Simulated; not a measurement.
## Charge state −1 of V_S in ZnS (F-43m)

Wanted: the geometry of V_S at charge −1 in ZnS (F-43m), and the states that it brings. We take a cell of 54 host atoms with 1 S taken out.

Method: plane-wave PAW DFT, r2SCAN; relaxation and single points of a defect supercell at fixed charge in a uniform background.

### 1. Set-up

The cell holds 53 atoms: 27 Zn and 26 S. Cell: a = 11.092 Å, b = 11.092 Å, c = 11.092 Å, α = 60.0°, β = 60.0°, γ = 60.0°. It derives from ZnS (space group F-43m). Nearest the centre at fractional (0.250, 0.583, 0.583): Zn34 at 2.26 Å, Zn16 at 2.26 Å, Zn28 at 2.26 Å, Zn32 at 2.26 Å, S15 at 3.70 Å, S11 at 3.70 Å, S47 at 3.70 Å, S6 at 3.70 Å. The cell carries charge −1.

The host's dielectric constants go in as inputs: 6.09 for the electrons alone, 9.21 with the ions, computed on the host (DFPT, PBEsol, on the r2SCAN cell), and a cell off the functional's own equilibrium shifts the ionic part.

The relaxed host is scaled by −3.0 % along all axes; the dielectric constants are those of the unstrained host.

The cell's shortest repeat is 11.1 Å.

Spin is on, and the cell's moment is fixed at 1 μB.

### 2. Relaxing the atoms, r2SCAN

Each atom starts 0.05 Å or so off its site in a random direction: a symmetric start keeps its symmetry, and would miss off-centre moves and Jahn–Teller distortions. Forces are taken at one point at (¼, ¼, ¼). The cell holds 1 electron more than the neutral one, with a uniform background that keeps it neutral on the whole. The electron count is odd, so at least one spin is unpaired; this run locks the moment at 1 μB.

File qm1_M1.relax/input.yaml:

```yaml
crystal:
  lattice:
    - [0.0, 7.84291917, 7.84291917]
    - [7.84291917, 0.0, 7.84291917]
    - [7.84291917, 7.84291917, 0.0]
  atoms:
    - { symbol: Zn, position: [0.0, 0.0, 0.0] }
    - { symbol: S, position: [0.25, 0.25, 0.25] }
    - { symbol: Zn, position: [0.0, 0.0, 0.33333333] }
    - { symbol: S, position: [0.25, 0.25, 0.58333333] }
    - { symbol: Zn, position: [0.0, 0.0, 0.66666667] }
    - { symbol: S, position: [0.25, 0.25, 0.91666667] }
    - { symbol: Zn, position: [0.0, 0.33333333, 0.0] }
    - { symbol: S, position: [0.25, 0.58333333, 0.25] }
    - { symbol: Zn, position: [0.0, 0.33333333, 0.33333333] }
    - { symbol: Zn, position: [0.0, 0.33333333, 0.66666667] }
    - { symbol: S, position: [0.25, 0.58333333, 0.91666667] }
    - { symbol: Zn, position: [0.0, 0.66666667, 0.0] }
    - { symbol: S, position: [0.25, 0.91666667, 0.25] }
    - { symbol: Zn, position: [0.0, 0.66666667, 0.33333333] }
    - { symbol: S, position: [0.25, 0.91666667, 0.58333333] }
    - { symbol: Zn, position: [0.0, 0.66666667, 0.66666667] }
    - { symbol: S, position: [0.25, 0.91666667, 0.91666667] }
    - { symbol: Zn, position: [0.33333333, 0.0, 0.0] }
    - { symbol: S, position: [0.58333333, 0.25, 0.25] }
    - { symbol: Zn, position: [0.33333333, 0.0, 0.33333333] }
    - { symbol: S, position: [0.58333333, 0.25, 0.58333333] }
    - { symbol: Zn, position: [0.33333333, 0.0, 0.66666667] }
    - { symbol: S, position: [0.58333333, 0.25, 0.91666667] }
    - { symbol: Zn, position: [0.33333333, 0.33333333, 0.0] }
    - { symbol: S, position: [0.58333333, 0.58333333, 0.25] }
    - { symbol: Zn, position: [0.33333333, 0.33333333, 0.33333333] }
    - { symbol: S, position: [0.58333333, 0.58333333, 0.58333333] }
    - { symbol: Zn, position: [0.33333333, 0.33333333, 0.66666667] }
    - { symbol: S, position: [0.58333333, 0.58333333, 0.91666667] }
    - { symbol: Zn, position: [0.33333333, 0.66666667, 0.0] }
    - { symbol: S, position: [0.58333333, 0.91666667, 0.25] }
    - { symbol: Zn, position: [0.33333333, 0.66666667, 0.33333333] }
    - { symbol: S, position: [0.58333333, 0.91666667, 0.58333333] }
    - { symbol: Zn, position: [0.33333333, 0.66666667, 0.66666667] }
    - { symbol: S, position: [0.58333333, 0.91666667, 0.91666667] }
    - { symbol: Zn, position: [0.66666667, 0.0, 0.0] }
    - { symbol: S, position: [0.91666667, 0.25, 0.25] }
    - { symbol: Zn, position: [0.66666667, 0.0, 0.33333333] }
    - { symbol: S, position: [0.91666667, 0.25, 0.58333333] }
    - { symbol: Zn, position: [0.66666667, 0.0, 0.66666667] }
    - { symbol: S, position: [0.91666667, 0.25, 0.91666667] }
    - { symbol: Zn, position: [0.66666667, 0.33333333, 0.0] }
    - { symbol: S, position: [0.91666667, 0.58333333, 0.25] }
    - { symbol: Zn, position: [0.66666667, 0.33333333, 0.33333333] }
    - { symbol: S, position: [0.91666667, 0.58333333, 0.58333333] }
    - { symbol: Zn, position: [0.66666667, 0.33333333, 0.66666667] }
    - { symbol: S, position: [0.91666667, 0.58333333, 0.91666667] }
    - { symbol: Zn, position: [0.66666667, 0.66666667, 0.0] }
    - { symbol: S, position: [0.91666667, 0.91666667, 0.25] }
    - { symbol: Zn, position: [0.66666667, 0.66666667, 0.33333333] }
    - { symbol: S, position: [0.91666667, 0.91666667, 0.58333333] }
    - { symbol: Zn, position: [0.66666667, 0.66666667, 0.66666667] }
    - { symbol: S, position: [0.91666667, 0.91666667, 0.91666667] }
  host:
    repeats: [3, 3, 3]
    atoms:
      - { symbol: Zn, position: [0.0, 0.0, 0.0] }
      - { symbol: S, position: [0.75, 0.75, 0.75] }
total_charge: -1
basis:
  ecutwfc: 500
  xc_grid: 2
hamiltonian:
  xc: r2scan
  pseudopotentials: { kind: paw, paw: { folder: soft_1 } }
kpoints:
  mp_grid: { grid: [1, 1, 1], shift: [0.25, 0.25, 0.25] }
magnetization:
  spin_polarized: true
  initial_magnetization: 1
  spin_locking: { lock_magnetization: hard }
scf:
  occupations: { method: fixed }
  max_iter: 80
output:
  forces: true
  charged_corrections:
    epsilon: 6.09
    static_epsilon: 9.21
    defect_position: [0.25, 0.583333, 0.583333]
relax:
  f_tol: 0.02
  max_steps: 80
  random_displacement: { amplitude: 0.05, seed: 5640 }
checkpoint:
  write: "../qm1_M1.relax.run"
  compress: false
  write_wavefunctions: true
  write_every: 100000
```

On the command line:

```sh
> dft run input.yaml --threads 4 --pin off --max-ram 15073MiB --backend cpu --events-out ev --progress --plain --runs-dir out
```

Numbers of over 12 decimals in the logs are rounded to 6 here.

Output:

```text
[... repeated set-up lines and file paths are left out, and long positions are rounded to six places ...]
Warning: This run holds its total moment fixed (magnetization.spin_locking.lock_magnetization: hard) and mixes its density by anderson or broyden (scf.mixing.algorithm, typed or taken by auto). [...]
Engine: dft, aarch64-unknown-linux-gnu
Pseudopotentials: kind: paw
Pseudopotential: Zn, paw, valence charge 12, recommended cutoff 500 eV (meta_gga), soft_1/Zn.paw
Pseudopotential: S, paw, valence charge 6, recommended cutoff 500 eV (meta_gga), soft_1/S.paw
Functional definition: r2SCAN
  parameter k0 = 0.174
  parameter k1 = 0.065
  parameter a1 = 4.9479
  exchange = r2scan_x(k0 = k0, k1 = k1, a1 = a1)
  correlation = r2scan_c
Crystal: 53 atoms, lattice volume = 964.858 Å³
Basis set: ecut = 500 eV, 24357 PW (Γ), exchange–correlation on 162×162×162 points (8 copies of the dense FFT grid, shifted against one another)
Bands: 294, of which v1, the nominal top of the filled ones, is band 241 counted from 1 (240 counted from 0)
Symmetry: 1 space group operations
k-points: 1
Non-local potential: Zn, projectors of the file, l = 0: 2, l = 1: 2, l = 2: 3, l = 3: 1
Non-local potential: S, projectors of the file, l = 0: 2, l = 1: 2, l = 2: 1
PAW form: soft (Blöchl's): semilocal exchange-correlation on the pseudo side does not see the compensation charge
PAW frozen core: Zn, regenerated for the run's functional (the file was generated under x = pbe(κ = 0.804, μ = 0.219515), c = pbe(β = 0.066725))
PAW frozen core: S, regenerated for the run's functional (the file was generated under x = pbe(κ = 0.804, μ = 0.219515), c = pbe(β = 0.066725))
PAW one-centre angular grid: Zn, 590 points (default); XC on 160 Gauss nodes
PAW one-centre angular grid: S, 302 points (default); XC on 160 Gauss nodes
Initial density: superposition of atomic densities (chi_scale 0.1, normalization cell, long waves kept (reshape's long-wave potential 0.16 eV rms))
Starting moments: Σ|m| = 1 μB on 53 of 53 sites
Initial wavefunctions: pseudopotential atomic-orbital guess
Functional: x = r2scan, c = r2scan; τ floored in thin density (d = 2e-4 eV/Å³)
iter 1 solved again at ethr=2.86e-3 eV; its pass at ethr=3.10e-3 eV (dr2=1.38e1 eV) is discarded
SCF iter   1: F=—  HF=-113377.890434 eV  |F-HF|=—  |Δ(HF+E_count)|=         —  Δρ=2.34e-2 (↑2.19e-2 ↓2.34e-2)  dr2=1.38e1  dr2_τ=1.39e-1  dr2_m=4.45e-2  M=1.000 μB ∫|m|=1.018 μB  β_m=1.20  ethr=2.86e-3  ⟨swp⟩=1.0  Hψ=2814  notcnv=0  defer=92
preconditioner: auto → Resta (q_TF=auto, 2.429 Å⁻¹)  ε∞=5.7  [insulator: Δε(μ)=0.526 eV  Ē_g=12.108 eV  n_scr=258 (ndim 8)  ℏωp=26.2 eV  f_vac=0.001  ε∞_Penn≈5.7]
spin=Collinear: Resta preconditioning applied to the charge; magnetization (m = ρ↑ − ρ↓) channel mixes plain (no charge-response kernel on spin).
SCF iter   2: F=—  HF=-113377.862154 eV  |F-HF|=—  |Δ(HF+E_count)|=   2.83e-2  Δρ=1.46e-2 (↑1.46e-2 ↓1.44e-2)  dr2=6.79e0  dr2_τ=1.05e-2  dr2_m=4.02e-3  M=1.000 μB ∫|m|=1.112 μB  β_m=1.20  ethr=2.86e-3  ⟨swp⟩=3.5  Hψ=917  notcnv=0  defer=100  κ⁻¹=1.0e0(r=1)
SCF iter   3: F=—  HF=-113377.727026 eV  |F-HF|=—  |Δ(HF+E_count)|=   1.35e-1  Δρ=5.51e-3 (↑5.27e-3 ↓5.51e-3)  dr2=1.16e0  dr2_τ=2.93e-3  dr2_m=9.73e-3  M=1.000 μB ∫|m|=1.169 μB  β_m=1.20  ethr=1.41e-3  ⟨swp⟩=4.0  Hψ=1132  notcnv=0  defer=101  κ⁻¹=6.5e-2(r=2)
SCF iter   4: F=—  HF=-113377.773455 eV  |F-HF|=—  |Δ(HF+E_count)|=   4.64e-2  Δρ=2.23e-3 (↑2.23e-3 ↓2.19e-3)  dr2=1.67e-1  dr2_τ=6.93e-4  dr2_m=3.98e-3  M=1.000 μB ∫|m|=1.123 μB  β_m=1.20  ethr=2.42e-4  ⟨swp⟩=3.5  Hψ=831  notcnv=0  defer=103  κ⁻¹=1.8e-2(r=3)
SCF iter   5: F=—  HF=-113377.807367 eV  |F-HF|=—  |Δ(HF+E_count)|=   3.39e-2  Δρ=1.37e-3 (↑1.37e-3 ↓1.36e-3)  dr2=7.38e-2  dr2_τ=2.31e-4  dr2_m=4.40e-4  M=1.000 μB ∫|m|=1.101 μB  β_m=1.20  ethr=3.48e-5  ⟨swp⟩=3.0  Hψ=809  notcnv=0  defer=101  κ⁻¹=4.1e-3(r=4)
SCF iter   6: F=—  HF=-113377.814539 eV  |F-HF|=—  |Δ(HF+E_count)|=   7.17e-3  Δρ=5.19e-4 (↑4.14e-4 ↓5.19e-4)  dr2=9.59e-3  dr2_τ=4.53e-5  dr2_m=2.25e-4  M=1.000 μB ∫|m|=1.091 μB  β_m=1.20  ethr=1.53e-5  ⟨swp⟩=4.5  Hψ=1089  notcnv=0  defer=103  κ⁻¹=1.0e-3(r=5)
SCF iter   7: F=—  HF=-113377.818055 eV  |F-HF|=—  |Δ(HF+E_count)|=   3.52e-3  Δρ=3.46e-4 (↑3.08e-4 ↓3.46e-4)  dr2=3.39e-3  dr2_τ=1.54e-5  dr2_m=5.32e-5  M=1.000 μB ∫|m|=1.093 μB  β_m=1.20  ethr=1.99e-6  ⟨swp⟩=2.5  Hψ=729  notcnv=0  defer=103  κ⁻¹=2.3e-4(r=6)
SCF iter   8: F=—  HF=-113377.819065 eV  |F-HF|=—  |Δ(HF+E_count)|=   1.01e-3  Δρ=2.22e-4 (↑2.22e-4 ↓2.19e-4)  dr2=1.54e-3  dr2_τ=4.92e-6  dr2_m=7.44e-6  M=1.000 μB ∫|m|=1.097 μB  β_m=1.20  ethr=7.06e-7  ⟨swp⟩=3.0  Hψ=735  notcnv=0  defer=103  κ⁻¹=3.5e-5(r=7)
SCF iter   9: F=—  HF=-113377.819621 eV  |F-HF|=—  |Δ(HF+E_count)|=   5.56e-4  Δρ=1.10e-4 (↑1.10e-4 ↓8.34e-5)  dr2=2.28e-4  dr2_τ=7.03e-7  dr2_m=1.26e-5  M=1.000 μB ∫|m|=1.099 μB  β_m=1.20  ethr=3.20e-7  ⟨swp⟩=3.0  Hψ=873  notcnv=0  defer=103  κ⁻¹=1.4e-5(r=8)
SCF iter  10: F=—  HF=-113377.819754 eV  |F-HF|=—  |Δ(HF+E_count)|=   1.33e-4  Δρ=5.72e-5 (↑5.72e-5 ↓4.95e-5)  dr2=8.36e-5  dr2_τ=3.36e-7  dr2_m=2.28e-6  M=1.000 μB ∫|m|=1.098 μB  β_m=1.20  ethr=4.75e-8  ⟨swp⟩=3.5  Hψ=956  notcnv=0  defer=103  κ⁻¹=7.0e-6(r=8)
SCF iter  11: F=—  HF=-113377.819775 eV  |F-HF|=—  |Δ(HF+E_count)|=   2.08e-5  Δρ=3.26e-5 (↑3.06e-5 ↓3.26e-5)  dr2=2.32e-5  dr2_τ=1.05e-7  dr2_m=3.50e-7  M=1.000 μB ∫|m|=1.097 μB  β_m=1.20  ethr=1.74e-8  ⟨swp⟩=3.0  Hψ=669  notcnv=0  defer=103  κ⁻¹=9.5e-6(r=8)
SCF iter  12: F=-113377.819771 eV  HF=-113377.819771 eV  |F-HF|=6.29e-8  |Δ(HF+E_count)|=   3.55e-6  Δρ=1.20e-5 (↑1.16e-5 ↓1.20e-5)  dr2=4.05e-6  dr2_τ=2.53e-8  dr2_m=3.15e-8  M=1.000 μB ∫|m|=1.097 μB  ethr=2.08e-9  ⟨swp⟩=5.0  Hψ=2070  notcnv=0
SCF 1 converged in 12 iterations: F = -113377.819771 eV  dr2 = 4.05e-6
  greatest PAW one-centre occupation: 0.983 electrons in one spin orbital (limit 2), on the Zn atom at site 27 (counted from 0), in its partial waves of l = 2
relax step   1: F+E_penalty+E_count = -113377.81977121 eV  Δ(F+E_penalty+E_count) = +0.000e0 eV  max|allowed force component| = 1.112e0 eV/Å  Δτ_max = 0.0000 Å  (12 SCF iters, dr2 threshold 1.00e-5 eV, accepted)
[... the SCF cycles and remarks between the steps are left out from here to the last step ...]
relax step   2: F+E_penalty+E_count = -113379.35972829 eV  Δ(F+E_penalty+E_count) = -1.540e0 eV  max|allowed force component| = 9.373e-1 eV/Å  Δτ_max = 0.1967 Å  (8 SCF iters, dr2 threshold 7.73e-5 eV, accepted)
[...]
SCF iter   5: F=—  HF=-113380.683209 eV  |F-HF|=—  |Δ(HF+E_count)|=   4.96e-4  Δρ=2.95e-5 (↑2.95e-5 ↓2.66e-5)  dr2=3.27e-5  dr2_τ=5.86e-8  dr2_m=3.70e-7  M=1.000 μB ∫|m|=1.144 μB  β_m=1.20  ethr=1.59e-8  ⟨swp⟩=2.0  Hψ=917  notcnv=0  defer=98  κ⁻¹=1.0e-3(r=4)
SCF iter   6: F=—  HF=-113380.683216 eV  |F-HF|=—  |Δ(HF+E_count)|=   7.61e-6  Δρ=1.49e-5 (↑1.49e-5 ↓9.93e-6)  dr2=7.16e-6  dr2_τ=2.05e-8  dr2_m=1.79e-7  M=1.000 μB ∫|m|=1.144 μB  β_m=1.20  ethr=6.79e-9  ⟨swp⟩=2.0  Hψ=919  notcnv=0  defer=99  κ⁻¹=2.0e-4(r=5)
SCF iter   7: F=—  HF=-113380.683219 eV  |F-HF|=—  |Δ(HF+E_count)|=   3.00e-6  Δρ=4.77e-6 (↑4.77e-6 ↓3.71e-6)  dr2=5.60e-7  dr2_τ=3.36e-9  dr2_m=4.11e-8  M=1.000 μB ∫|m|=1.144 μB  β_m=1.20  ethr=1.49e-9  ⟨swp⟩=2.5  Hψ=956  notcnv=0  defer=99  κ⁻¹=3.2e-5(r=6)
SCF iter   8: F=—  HF=-113380.683220 eV  |F-HF|=—  |Δ(HF+E_count)|=   4.94e-7  Δρ=2.76e-6 (↑2.76e-6 ↓2.71e-6)  dr2=2.77e-7  dr2_τ=9.74e-10  dr2_m=4.37e-10  M=1.000 μB ∫|m|=1.144 μB  β_m=1.20  ethr=1.16e-10  ⟨swp⟩=3.0  Hψ=1013  notcnv=0  defer=99  κ⁻¹=4.5e-6(r=7)
SCF iter   9: F=—  HF=-113380.683220 eV  |F-HF|=—  |Δ(HF+E_count)|=   2.64e-7  Δρ=1.43e-6 (↑1.34e-6 ↓1.43e-6)  dr2=6.11e-8  dr2_τ=2.49e-10  dr2_m=6.28e-10  M=1.000 μB ∫|m|=1.144 μB  β_m=1.20  ethr=2.08e-11  ⟨swp⟩=3.0  Hψ=2280  notcnv=0  κ⁻¹=1.0e-6(r=8)
SCF iter  10: F=-113380.683220 eV  HF=-113380.683220 eV  |F-HF|=1.03e-9  |Δ(HF+E_count)|=   5.87e-8  Δρ=7.44e-7 (↑7.44e-7 ↓7.02e-7)  dr2=1.80e-8  dr2_τ=4.49e-11  dr2_m=1.18e-10  M=1.000 μB ∫|m|=1.144 μB  ethr=1.27e-11  ⟨swp⟩=3.5  Hψ=1543  notcnv=0
SCF 15 converged in 10 iterations: F = -113380.683220 eV  dr2 = 1.80e-8
relax step  15: F+E_penalty+E_count = -113380.68322019 eV  Δ(F+E_penalty+E_count) = -1.122e-3 eV  max|allowed force component| = 9.143e-3 eV/Å  Δτ_max = 0.0272 Å  (10 SCF iters, accepted)
NSCF: frozen V_eff on 1 k-points
the band table was solved once a step of the walk had ended and its energy, with any forces and stress, was formed, with the checks that follow a solve (2566 applications of the Hamiltonian). They found nothing against the state; [...]
iter 1 solved again at ethr=3.75e-12 eV; its pass at ethr=3.10e-3 eV (dr2=1.81e-8 eV) is discarded
SCF iter   1: F=—  HF=-113380.683220 eV  |F-HF|=—  |Δ(HF+E_count)|=         —  Δρ=7.45e-7 (↑7.45e-7 ↓7.03e-7)  dr2=1.80e-8  dr2_τ=4.51e-11  dr2_m=1.17e-10  M=1.000 μB ∫|m|=1.144 μB  β_m=1.20  ethr=3.75e-12  ⟨swp⟩=1.0  Hψ=1638  notcnv=0
SCF iter   2: F=-113380.683220 eV  HF=-113380.683220 eV  |F-HF|=7.86e-10  |Δ(HF+E_count)|=   1.66e-9  Δρ=5.47e-7 (↑5.47e-7 ↓5.35e-7)  dr2=1.11e-8  dr2_τ=2.32e-11  dr2_m=5.24e-12  M=1.000 μB ∫|m|=1.144 μB  ethr=3.75e-12  ⟨swp⟩=2.5  Hψ=1157  notcnv=0
SCF 16 converged in 2 iterations: F = -113380.683220 eV  dr2 = 1.11e-8
NSCF: frozen V_eff on 1 k-points
the band table was solved once a step of the walk had ended and its energy, with any forces and stress, was formed, with the checks that follow a solve (1800 applications of the Hamiltonian). They found nothing against the state; [...]
SCF converged after 2 iterations
Stability not checked: this state was not tested for a lower state beside it, because the mixer in use, unlike msr1, does not test its closes by its own steps (another_mixer; see scf.mixing.algorithm and scf.lower_state_search)
Magnetization: 1.0000 μB (241.0000 up, 240.0000 down)
Absolute magnetization: 1.1690 μB (∫|ρ↑−ρ↓|, with the PAW one-centre terms)
Spin contamination: 0.0068 ħ² per cell (⟨S²⟩ above its minimum at these occupations)
Per-site moments (μB) at R_I (Å): [(2.9228448768290665e-5, 0.932647), (0.000194346, 0.936204), (0.000629573, 0.936028), [... 50 left out ...]
Free energy (F): -113380.683220 eV
Harris-Foulkes:  -113380.683220 eV  (|F-HF|=7.86e-10)
Internal energy: -113380.683220 eV  (E = F + TS)
E sigma→0 (E₀):  -113380.683220 eV
Fermi energy:    8.532786 (↑ 8.532786, ↓ 6.523833) eV
--- Per-component energies (eV) ---
  E_band       = 334.824660
  E_kinetic    = 6776.536924
  E_local      = -59763.474582  (includes V_loc(G=0)·N_el)
  E_nonlocal   = 23197.976504
  E_hartree    = 22864.945794
  E_xc         = -4108.407977
  E_vxc        = -3754.445838  (∫ρ·V_xc dr)
  E_paw        = -67778.107193  (= ΣΔE_a)
  E_vpaw       = -12033.957177  (= ΣTr[D̂ρ^β])
  E_aug_tail   = 0.002005  (compensation charges beyond the density's cutoff)
  E_vtau       = 182.295772  (kinetic-family band-sum trace: ∫τ·v_τ [+ j·A + Jᵃ·Aᵃ] dr)
  E_ewald      = -34562.370106
  E_core_change = -7.784590  (= ΣΔE_core)
  E_smearing   = -0.000000  (= −TS)
  E_closure    = -0.000000  (closes the sum)
  E_deformation_potential = -12.815721  (in the stress; not in F)
  Σ components = -113380.683220   (vs F -113380.683220, Δ=0.00e0)
--- Forces (eV/Å), atoms counted from 1 ---
  atom   1  Zn    -0.00197361     0.00006486     0.00264941
  atom   2  S     -0.00483048     0.00032323     0.00019397
  [... 1 atom left out ...]
  atom   4  S      0.00406218     0.00396015     0.00592519
  [... 3 atoms left out ...]
  atom   8  S      0.00619664     0.00064279    -0.00081296
  [... 4 atoms left out ...]
  atom  13  S      0.00374617    -0.00647390    -0.00054718
  [... 1 atom left out ...]
  atom  15  S      0.00438108     0.00204794     0.00077368
  atom  16  Zn     0.00478511     0.00513280    -0.00503642
  [... 4 atoms left out ...]
  atom  21  S      0.00231237     0.00191558    -0.00016025
  [... 3 atoms left out ...]
  atom  25  S     -0.00250563    -0.00125319     0.00144348
  [... 2 atoms left out ...]
  atom  28  Zn    -0.00032436    -0.00452223    -0.00222948
  [... 3 atoms left out ...]
  atom  32  Zn    -0.00208137    -0.00152036    -0.00369046
  [... 1 atom left out ...]
  atom  34  Zn    -0.00519355     0.00189041     0.00040138
  [... 19 atoms left out ...]
  max |Σ_I F_I| component: 7.05e-4 eV/Å
--- Charged-cell corrections in eV (Makov–Payne, q = -1.000 e, ε = 9.210) ---
  F (periodic)     = -113380.683220  (uncorrected; the corrections below are reported, never added to it)
  E_corr1          = +0.228497  (monopole, q²α_M/2εL)
  F Makov-Payne    = -113380.454723  (F + E_corr1; no measured alignment; for a localised charge, not one spread in a band: unchecked)
  no potential alignment in this run, which stands beside a crystal: run the host's input off dft write-host-input, and read the two finished runs by dft place-levels (neither reads a slab, a wire or a sheet, whose cell leaves a vacuum)
--- Band table (eV) ---
  k-point 0 ↑: bands = ["-7.5801", "-7.1352", "-6.9222", "-6.9057", [... 286 left out ...] "13.9493", "13.9770", "13.9850", "14.0646"]
  k-point 0 ↓: bands = ["-7.5696", "-7.1255", "-6.9186", "-6.8950", [... 286 left out ...] "13.9672", "13.9959", "13.9977", "14.0824"]
--- Relaxed structure (15 steps of the walk, 12 accepted, 0 SCFs on fresh bases) ---
  F+E_penalty+E_count = -113380.68322019 eV   max|allowed force component| = 9.143e-3 eV/Å
  atoms:
    - { symbol: Zn, position: [1.5433729877581726e-5, -0.000137, -0.001386] }
    - { symbol: S, position: [0.248692, 0.246261, 0.245111] }
    [... 1 atom left out ...]
    - { symbol: S, position: [0.251134, 0.251442, 0.580637] }
    [... 3 atoms left out ...]
    - { symbol: S, position: [0.251154, 0.581696, 0.250805] }
    [... 4 atoms left out ...]
    - { symbol: S, position: [0.255681, 0.893899, 0.258580] }
    [... 1 atom left out ...]
    - { symbol: S, position: [0.248291, 0.918673, 0.583799] }
    - { symbol: Zn, position: [0.072219, 0.654797, 0.653513] }
    [... 4 atoms left out ...]
    - { symbol: S, position: [0.576163, 0.254591, 0.582468] }
    [... 3 atoms left out ...]
    - { symbol: S, position: [0.575986, 0.583808, 0.253593] }
    [... 2 atoms left out ...]
    - { symbol: Zn, position: [0.320336, 0.389454, 0.624812] }
    [... 3 atoms left out ...]
    - { symbol: Zn, position: [0.320229, 0.625595, 0.389182] }
    [... 1 atom left out ...]
    - { symbol: Zn, position: [0.294516, 0.665202, 0.664286] }
    [... 19 atoms left out ...]
```

Run time: 14 min. Hardware: 4 threads of Arm Neoverse V2, shared host; peak memory 3.9 GiB; 54 min of CPU time.

The steps of the relaxation:

| step | energy less that of the first step (eV) | largest force component (eV/Å) |
| --- | --- | --- |
| 1 | 0.0000 | 1.1123 |
| 2 | -1.5400 | 0.9373 |
| 3 | -2.4295 | 0.5525 |
| 4 | -2.7465 | 0.1275 |
| 5 | -2.7596 | 0.0554 |
| 6 | -2.7648 | 0.0722 |
| 7 | -2.7556 | 0.3240 |
| 8 | -2.7902 | 0.1545 |
| 9 | -2.8262 | 0.1869 |
| 10 | -2.8275 | 0.2175 |
| 11 | -2.8535 | 0.0967 |
| 12 | -2.8503 | 0.1041 |
| 13 | -2.8623 | 0.0296 |
| 14 | -2.8613 | 0.0549 |
| 15 | -2.8634 | 0.0091 |

Relaxation steps 7, 12, 14 were tried and not accepted.

The atoms that moved most (Å, from the sites as typed, ahead of the random displacement, the mean shift of all atoms taken out):

| atom | dx | dy | dz | length |
| --- | --- | --- | --- | --- |
| Zn16 | -0.193 | 0.471 | 0.472 | 0.695 |
| Zn32 | 0.119 | 0.343 | -0.426 | 0.560 |
| Zn28 | 0.115 | -0.422 | 0.337 | 0.552 |
| Zn34 | -0.027 | -0.315 | -0.317 | 0.448 |
| S45 | 0.123 | 0.149 | 0.147 | 0.243 |
| S13 | -0.108 | 0.120 | -0.135 | 0.210 |
| S6 | -0.106 | -0.134 | 0.119 | 0.208 |
| S27 | 0.123 | -0.114 | -0.114 | 0.203 |

The largest force component ends at 0.0091 eV/Å, within the tolerance of 0.02 eV/Å. The energy fell by 2.86 eV, counted from the randomly displaced start.

Neighbours of the ideal centre at the end:

| atom | distance (Å) |
| --- | --- |
| Zn16 | 1.625 |
| Zn28 | 1.771 |
| Zn32 | 1.773 |
| Zn34 | 1.893 |
| S45 | 3.495 |
| S6 | 3.514 |
| S13 | 3.525 |
| S27 | 3.533 |

[end of part 1 of 2]

[Logs are printed without paths, hosts, clocks, repeated set-up lines and the standing remarks that a program may print on its own settings, such as how far it seeks lower states.]

[Hosts, paths, dates, database ids (printed as entryN), source tags and the programs' standing remarks are cut or masked in the printed files.]

[A defect's name tells the site on which it was built; relaxed atoms can leave that site.]

[For some hosts the program warned that the k-mesh of the response run may be too coarse for force constants and the static dielectric constant; such warnings are not shown here.]
